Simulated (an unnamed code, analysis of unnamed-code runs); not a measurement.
# Formation energy and levels of the hydrogen on a lattice site H_O in Al2O3 (R-3c)

Wanted: the transition levels of a hydrogen on a lattice site in Al2O3 (R-3c), from a cell of 80 host atoms with 1 O taken out and 1 H put in.

Method: place-levels on r2SCAN runs: charge-transition levels and formation energies with image-charge correction and potential alignment at the atomic sites, in the unnamed code.

**Measured values to reproduce.**

For Al2O3, alpha (corundum) (high-purity reference sample), “Multi-petahertz electron interference in Cr:Al2O3 solid-state material” (2018, pmc:5906618) quotes earlier work: band gap (optical band gap of host from absorption) 8.7 eV [literature value quoted for a high-purity sample; optical absorption edge, temperature …].

## Step 1: The structure

The cell holds 80 atoms: 32 Al, 47 O and 1 H. Cell: a = 10.260 Å, b = 10.260 Å, c = 10.260 Å, α = 55.3°, β = 55.3°, γ = 55.3°. It derives from Al2O3 (space group R-3c). Nearest the centre at fractional (0.528, 0.375, 0.722): H60 at 0.00 Å, Al52 at 1.86 Å, Al74 at 1.86 Å, Al13 at 1.97 Å, Al11 at 1.97 Å, O6 at 2.52 Å, O39 at 2.52 Å, O18 at 2.62 Å.

Structure file:

```xyz
80
Lattice="4.7585 2.7473 8.6643 -4.7585 2.7473 8.6643 0.0000 -5.4947 8.6643" Properties=species:S:1:pos:R:3 pbc="T T T"
Al    0.0000    0.0000   11.0718
Al    0.0000    0.0000    4.5735
Al    0.0000    0.0000    8.4230
Al    0.0000    0.0000    1.9247
O    -0.9215    1.3737    7.5813
O     0.7289    1.4849    5.4152
O    -0.7289   -1.4849    7.5813
O     1.6504    0.1112    7.5813
O     0.9215   -1.3737    5.4152
O    -1.6504   -0.1112    5.4152
Al    0.0000   -2.7473   15.4039
Al    0.0000   -2.7473    8.9057
Al    0.0000   -2.7473   12.7552
Al    0.0000   -2.7473    6.2569
O    -0.9215   -1.3737   11.9135
O     0.7289   -1.2625    9.7474
O    -0.7289   -4.2322   11.9135
O     1.6504   -2.6361   11.9135
O     0.9215   -4.1210    9.7474
O    -1.6504   -2.8586    9.7474
Al   -2.3793    1.3737   15.4039
Al   -2.3793    1.3737    8.9057
Al   -2.3793    1.3737   12.7552
Al   -2.3793    1.3737    6.2569
O    -3.3008    2.7473   11.9135
O    -1.6504    2.8586    9.7474
O    -3.1082   -0.1112   11.9135
O    -0.7289    1.4849   11.9135
O    -1.4578    0.0000    9.7474
O    -4.0297    1.2625    9.7474
Al   -2.3793   -1.3737   19.7361
Al   -2.3793   -1.3737   13.2379
Al   -2.3793   -1.3737   17.0873
Al   -2.3793   -1.3737   10.5891
O    -3.3008    0.0000   16.2456
O    -1.6504    0.1112   14.0795
O    -3.1082   -2.8586   16.2456
O    -0.7289   -1.2625   16.2456
O    -1.4578   -2.7473   14.0795
O    -4.0297   -1.4849   14.0795
Al    2.3793    1.3737   15.4039
Al    2.3793    1.3737    8.9057
Al    2.3793    1.3737   12.7552
Al    2.3793    1.3737    6.2569
O     1.4578    2.7473   11.9135
O     3.1082    2.8586    9.7474
O     1.6504   -0.1112   11.9135
O     4.0297    1.4849   11.9135
O     3.3008    0.0000    9.7474
O     0.7289    1.2625    9.7474
Al    2.3793   -1.3737   19.7361
Al    2.3793   -1.3737   13.2379
Al    2.3793   -1.3737   17.0873
Al    2.3793   -1.3737   10.5891
O     1.4578    0.0000   16.2456
O     3.1082    0.1112   14.0795
O     1.6504   -2.8586   16.2456
O     4.0297   -1.2625   16.2456
O     3.3008   -2.7473   14.0795
H     0.7289   -1.4849   14.0795
Al    0.0000    2.7473   19.7361
Al    0.0000    2.7473   13.2379
Al    0.0000    2.7473   17.0873
Al    0.0000    2.7473   10.5891
O    -0.9215    4.1210   16.2456
O     0.7289    4.2322   14.0795
O    -0.7289    1.2625   16.2456
O     1.6504    2.8586   16.2456
O     0.9215    1.3737   14.0795
O    -1.6504    2.6361   14.0795
Al    0.0000    0.0000   24.0683
Al    0.0000    0.0000   17.5700
Al    0.0000    0.0000   21.4195
Al    0.0000    0.0000   14.9212
O    -0.9215    1.3737   20.5778
O     0.7289    1.4849   18.4117
O    -0.7289   -1.4849   20.5778
O     1.6504    0.1112   20.5778
O     0.9215   -1.3737   18.4117
O    -1.6504   -0.1112   18.4117
```

Known beforehand: the electronic dielectric constant, (3.26, 3.26, 3.22), and the static one, (9.13, 9.13, 11.02), computed on the host (DFPT, PBEsol, on the LDA cell), and a cell off the functional's own equilibrium shifts the ionic part.

The cell's shortest repeat is 9.5 Å.

## Step 2: The runs of each charge state

A transition level is the Fermi level at which two charge states cost the same, so each charge needs its own total energy, at its own relaxed structure.

Random displacements of about 0.05 Å break the site symmetry at the start, so that the relaxation can reach a distorted minimum if there is one. Forces are taken at the zone centre alone. The cell holds 1 electron fewer than the neutral one, with a uniform background that keeps it neutral on the whole.

The sampling was tested on the host first: at the k-points planned (1x1x1 Gamma-centred) its energy lies 0.005 eV an atom from the dense-mesh value, under the bound of 0.02 eV set for this test; that bounds the host's error, not the defect's.

One of the inputs; charge, spin and start change from state to state.

The input, qp1.relax_smeared/input.yaml:

```yaml
crystal:
  lattice:
    - [2.3792723, 1.37367352, 4.33216859]
    - [-2.3792723, 1.37367352, 4.33216859]
    - [0.0, -2.74734699, 4.3321686]
  atoms:
    - { symbol: Al, position: [0.85190335, 0.85190335, 0.85190335] }
    - { symbol: Al, position: [0.35190335, 0.35190335, 0.35190335] }
    - { symbol: Al, position: [0.64809665, 0.64809665, 0.64809665] }
    - { symbol: Al, position: [0.14809665, 0.14809665, 0.14809665] }
    - { symbol: O, position: [0.5563484, 0.9436516, 0.25] }
    - { symbol: O, position: [0.75, 0.4436516, 0.0563484] }
    - { symbol: O, position: [0.25, 0.5563484, 0.9436516] }
    - { symbol: O, position: [0.9436516, 0.25, 0.5563484] }
    - { symbol: O, position: [0.4436516, 0.0563484, 0.75] }
    - { symbol: O, position: [0.0563484, 0.75, 0.4436516] }
  supercell: [2, 2, 2]
  defects: [{ substitution: { at: 59, symbol: H } }]
total_charge: 1
basis:
  ecutwfc: 500
  xc_grid: 2
hamiltonian:
  xc: r2scan
kpoints:
  mp_grid: { grid: [1, 1, 1] }
scf:
  occupations: { method: fermi_dirac, width: 0.01 }
  max_iter: 100
output:
  forces: true
  charged_corrections: { epsilon: [3.26, 3.26, 3.22], static_epsilon: [9.13, 9.13, 11.02] }
relax:
  f_tol: 0.01
  max_steps: 80
  random_displacement: { amplitude: 0.05, seed: 8852 }
checkpoint:
  write: "../qp1.relax_smeared.run"
  compress: false
  write_wavefunctions: true
  write_every: 100000
```

Launch:

```bash
> dft run input.yaml --threads 4 --pin off --max-ram 14131MiB --backend cpu --events-out ev --progress --plain --runs-dir out
```

The run of this state that the levels use, under r2SCAN:

The input, qp1.point/input.yaml:

```yaml
crystal:
  checkpoint: "../qp1.relax_smeared.run"
  host: checkpoint
total_charge: 1
basis:
  ecutwfc: 500
  xc_grid: 2
hamiltonian:
  xc: r2scan
kpoints:
  mp_grid: { grid: [1, 1, 1] }
scf:
  occupations: { method: fermi_dirac, width: 0.01 }
  max_iter: 100
output:
  forces: true
  eigenvalues: true
  charged_corrections:
    epsilon: [3.26, 3.26, 3.22]
    static_epsilon: [9.13, 9.13, 11.02]
    defect_position: [0.528174, 0.375, 0.721826]
  eigenstates: { localisation: true }
  populations: true
  band_densities: [{ bands: [v1, v1] }, { bands: [c1, c1] }]
  write_density: true
  write_potential: true
  volumetric_format: npy
checkpoint:
  read: "../qp1.relax_smeared.run"
  write: "../qp1.point.run"
  compress: false
  write_wavefunctions: false
  write_every: 100000
```

Relaxations under r2SCAN at the zone centre alone; times on 4 threads of Arm Neoverse V1, shared host:

| charge | moment (μB) | occupations | outcome | steps | largest displacement against the far atoms (Å) | time |
| --- | --- | --- | --- | --- | --- | --- |
| +1 | 0 | fermi-dirac | converged | 6 | 0.11 | 58 s |
| 0 | 1 | fermi-dirac | converged | 12 | 0.42 | 4.1 min |

Single points under r2SCAN at the zone centre alone; times on 4 threads of Arm Neoverse V1, shared host:

| charge | moment (μB) | occupations | outcome | time |
| --- | --- | --- | --- | --- |
| +1 | 0 | fermi-dirac | converged | 13 s |
| 0 | 1 | fermi-dirac | converged | 28 s |

Distances (Å) from H60 to the nearest atoms after relaxation with r2SCAN:

```
charge  moment (μB)       1.       2.       3.       4.      5.      6.
     0            1  Al 1.64  Al 1.81  Al 2.26  Al 2.27  O 2.33  O 2.40
    +1            0  Al 1.91  Al 1.91  Al 2.16  Al 2.16  O 2.56  O 2.56
```

## Step 3: Levels against the band edges, r2SCAN

A charged cell interacts with its images and the background, and its potential has another zero than the host's. place-levels removes the first by a point-charge model, screened by the static dielectric constant since the ions have relaxed around the charge, and the second by comparing potentials at atoms far from the defect.

The host is a run of the defect-free crystal in the same cutoffs, grids and k-points, so that basis and sampling errors cancel in part in the differences. Its band edges come from a run of the primitive cell that searches the zone for them. Chemical potentials are energies per atom of O (O2 molecule) and H (H2 molecule), run with the same functional and cutoff.

The input, levels.point.yaml:

```yaml
host:
  run: host.point.run
  levels_from: { run: edges.point.run }
states: [qp1.point.run, q0_M1.point.run]
geometry_from:
  qp1.point.run: qp1.relax_smeared.run
  q0_M1.point.run: q0_M1.relax_smeared.run
  host.point.run: host.relax.run
chemical_potentials:
  O:
    energy: -565.983079
    dataset: "<sha256 of the dataset>"
  H:
    energy: -15.945667
    dataset: "<sha256 of the dataset>"
epsilon: [3.26, 3.26, 3.22]
static_epsilon: [9.13, 9.13, 11.02]
vertical:
  - { from: qp1.point.run, to: qp1.point_neutral.run }
```

Launch:

```bash
> dft place-levels levels.point.yaml -- --threads 4 --pin off --max-ram 14131MiB
```

Numbers of over 12 decimals in the logs are rounded to 6 here.

Log:

```text
[... repeated set-up lines and file paths are left out, and long positions are rounded to six places ...]
(+1/0) 6.240 eV above the valence edge, 0.895 eV under the conduction edge
formation energy of charge +1: +2.353 eV with the Fermi level at the valence edge
formation energy of charge 0: +8.593 eV with the Fermi level at the valence edge
vertical +1 to 0: no energy, since no alignment is typed
  the change from vertical[0].from (qp1.point.run) to vertical[0].to (qp1.point_neutral.run): by its potential at epsilon [3.26, 3.26, 3.22] it stands at 0.180 0.875 0.070, with an rms radius of about 5.6 Å (3.2 3.3 3.2 Å across the planes of the cell's [...]
  edges by r2scan of host.levels_from (edges.point.run), its mesh sampled to repeats of 33.31 Å (the valence edge -0.006 eV and the conduction edge -0.004 eV from those of the host's own run), gap 7.135 eV; the host is sampled to repeats of 9.52 Å
  the defect's cells are sampled to repeats of 9.52 Å, like sampling
  charge +1: -44179.5917 eV with its correction of +0.130 eV, at epsilon [9.13, 9.13, 11.02], aligned at sites: -0.1133 eV, mean over 29 atomic sites at or beyond 4.76 Å from the host's site at [0.5283, 0.3750, 0.7217] by the defect at [0.5282, 0.3750, [...]
  charge 0: +0.000 eV for its dipole among its images, +0.000 omitted
  of states[0] (qp1.point.run): it parts from the run at its places by a charge that spreads by about 3.3 Å along one vector (1.4 Å or more is wide), by its potential at epsilon [3.26, 3.26, 3.22], taken for that of held ions (one typed too small widens it), [...]
  of states[1] (q0_M1.point.run): its only k-point is the zone centre, where a defect's energies can be off by tenths of an eV or more: see "From the zone centre to a mesh" in the quickstart; [...]
  of vertical[0].from (qp1.point.run): its only k-point is the zone centre, where a defect's energies can be off by tenths of an eV or more: see "From the zone centre to a mesh" in the quickstart; [...]
  of vertical[0].to (qp1.point_neutral.run): its only k-point is the zone centre, where a defect's energies can be off by tenths of an eV or more: see "From the zone centre to a mesh" in the quickstart; stability_check_not_made
```

Wall time 0.3 s (4 threads of Arm Neoverse V1, shared host).

Levels between the charges placed, in eV above the valence top:

```csv
,gap (eV),(+1/0)
r2SCAN,7.14,6.24
```

Corrections by state:

```
charge  moment (μB)  image terms and alignment (eV)  band filling (eV)                                ε used  over the lowest of its charge, as the program ranks them, band filling apart (eV)
    +1          0.0                           0.130                  -  principal values (9.13, 9.13, 11.02)                                                                              0.000
     0          1.0                           0.000                  -                                     -                                                                              0.000
```

The charged structures listed were also run neutral, and place-levels reads from each pair, by the potential or the spins, how wide the charge is by which they differ; that can be the carrier of either run.

```
charge  rms radius (Å)  spread where it is widest against the cell (Å)  wide from (Å)  reading
    +1             5.6                                            3.31           1.36     wide
```

The neutral runs of these pairs need not share the spin of the lowest neutral state, and very wide values only mean spread over the cell.

From the program's caveats on the states, each cut to its opening words:

- charge +1: it parts from the run at its places by a charge that spreads by about 3.3 Å along one vector (1.4 Å or more is wide), by its potential at epsilon [3.26, 3.26, [...]
- charge +1, 0 (1 μB): its only k-point is the zone centre, where a defect's energies can be off by tenths of an eV or more
- charge 0 (1 μB): its displacements don't fall off away from the defect: farther atoms stand 0.014 Å off the host's places
- charge 0 (1 μB): flagged: stability check not made

The host's formation energy from the elements is -3.306 eV per atom; it sets how far the chemical potentials can move.

Limit set by the element alone; other compounds of these elements are not counted. Chemical potentials from the elements' reference states: Al 0.00 eV, O -5.51 eV, H 0.00 eV. Formation energy by charge state (Al-rich; gap 7.14 eV):

```csv
charge,at valence top (eV),at conduction bottom (eV),correction included (eV)
+1,-3.16,3.98,0.13
0,3.08,3.08,0.00
```

| Fermi level (eV) | lowest formation energy (eV) |
| --- | --- |
| 0.00 | -3.16 |
| 0.65 | -2.51 |
| 1.30 | -1.86 |
| 1.94 | -1.21 |
| 2.59 | -0.57 |
| 3.24 | 0.08 |
| 3.89 | 0.74 |
| 4.54 | 1.38 |
| 5.19 | 2.03 |
| 5.84 | 2.68 |
| 6.49 | 3.08 |
| 7.14 | 3.08 |

Limit set by the element alone; other compounds of these elements are not counted. Chemical potentials from the elements' reference states: O 0.00 eV, Al -8.27 eV, H 0.00 eV. Formation energies (O-rich), with the Fermi level at the valence top and at the conduction bottom (gap 7.14 eV):

| charge | at valence top (eV) | at conduction bottom (eV) | correction included (eV) |
| --- | --- | --- | --- |
| +1 | 2.35 | 9.49 | 0.13 |
| 0 | 8.59 | 8.59 | 0.00 |

```
Fermi level (eV)  lowest formation energy (eV)
            0.00                          2.35
            0.65                          3.00
            1.30                          3.65
            1.94                          4.30
            2.59                          4.95
            3.24                          5.59
            3.89                          6.25
            4.54                          6.90
            5.19                          7.54
            5.84                          8.19
            6.49                          8.59
            7.14                          8.59
```

## Step 4: Outcome

```yaml
gap_of_the_host: 7.14 eV (r2SCAN)
level_plus_1_over_0: 6.24 eV above the valence top
lowest_of_the_charges_placed_just_above_the_valence_top_0p02_ev: +1
lowest_of_the_charges_placed_just_below_the_conduction_bottom_0p02_ev: 0
lowest_formation_energy_at_mid_gap_of_the_charges_run_al_rich: 0.41 eV
lowest_formation_energy_at_mid_gap_of_the_charges_run_o_rich: 5.92 eV
```

**Reading.** Of the charges placed (0 and +1), the lowest changes at 6.24 eV (+1/0) above the valence top, in a gap of 7.14 eV. Charges above +1 and below 0 were not placed, so these runs say nothing of levels that involve them. States placed: +1 at 0 μB; 0 at 1 μB. Other spin states or structures, where not listed, weren't placed. H is taken at its element; compounds, which aren't counted here, bound the chemical potentials and would shift these formation energies. Keep in mind: sampling at the zone centre alone can move energies of charged and open-shell states by tenths of an eV or more in cells of this size; r2SCAN makes the gap too small and tends to spread out bound carriers; where a gas molecule sets a chemical potential or the host's formation energy, its binding is uncorrected.

Computed beside measured:

| quantity | measured | r2SCAN |
| --- | --- | --- |
| band gap (least gap of the host; the measured gap is an optical one, which needn't be the least gap) (eV) | 8.7 | 7.14 (-1.56 eV) |

Measured values from pmc:5906618 (2018).

Verdict: The band gap is off by -1.56 eV: a clear miss. Local and semilocal functionals usually give gaps below the measured ones. An optical gap can lie under the band gap by the exciton's binding. Zero-point and thermal motion shift the measured gap.

[Logs are printed without paths, hosts, clocks, repeated set-up lines and the standing remarks that a program may print on its own settings, such as how far it seeks lower states.]

[Hosts, paths, dates, database ids (printed as entryN), source tags and the programs' standing remarks are cut or masked in the printed files.]

[Where a table of states has a column of steps, it counts the stored structures, which are thinned; the runs took as many ionic steps or more.]

[A defect's name tells the site on which it was built; relaxed atoms can leave that site.]

[For some hosts the program warned that the k-mesh of the response run may be too coarse for force constants and the static dielectric constant; such warnings are not shown here.]
